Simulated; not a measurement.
Consider BN, space group Fmm2.

```xyz
2
Lattice="0.0000 3.2774 2.1533 1.2451 0.0000 2.1533 1.2451 3.2774 0.0000" Properties=species:S:1:pos:R:3 pbc="T T T"
B     1.2451    3.2774    0.0005
N     1.2451    3.2774    2.8707
```

Computed with an electronic-structure code: DFT LDA, scalar-relativistic, plane waves, PAW. Settings: cutoff 420 eV, 16×16×16 k-mesh, Fermi-Dirac occupations, smearing width 0.05 eV, excited electrons 0 e/cell, 2×2×2 supercell.

Predict the Born charge (rows field, columns displacement).

Neutrality makes the Born charges add up to zero. The most electronegative element, N, alone carries negative charge. Mean Born charge (rows field, columns displacement): B1 2.04, N2 -2.04 e.

Born charge (rows field, columns displacement) (e), principal values of the symmetric part by kind of site:

```tsv
atom	atoms with these values	low	middle	high	mean
B1	1	0.72	2.69	2.70	2.04
N2	1	-2.70	-2.69	-0.72	-2.04
```

In full for N2:

```
-2.70  0.00  0.00
 0.00 -0.72  0.00
 0.00  0.00 -2.69
```

Measured cost of this study's runs, whether or not they are used above (LDA, BN, cutoff 420 eV), all on 4 threads of Arm Neoverse V1, shared host:

| run | atoms | k-mesh | supercell | runs | wall time |
| --- | --- | --- | --- | --- | --- |
| SCF | 2 | 8×8×8 | – | 1 | 0.58 s |
| cell relaxation | 2 | 12×12×12 | – | 2 | 4.7 to 19 s each |
| SCF | 2 | 16×16×16 | – | 4 | 4.4 to 5.6 s each |
| finite-displacement phonons | 2 in the unit cell | 16×16×16 | 2×2×2 | 4 | 3.6 to 4.3 min each |
| cell relaxation | 2 | 16×16×16 | – | 1 | 45 s |

[Launcher and loader lines and one remark on files are left out of these logs.]

[Logs are printed without paths, hosts, clocks, repeated set-up lines and the standing remarks that a program may print on its own settings, such as how far it seeks lower states.]

[Hosts, paths, dates, database ids (printed as entryN), source tags and the programs' standing remarks are cut or masked in the printed files.]
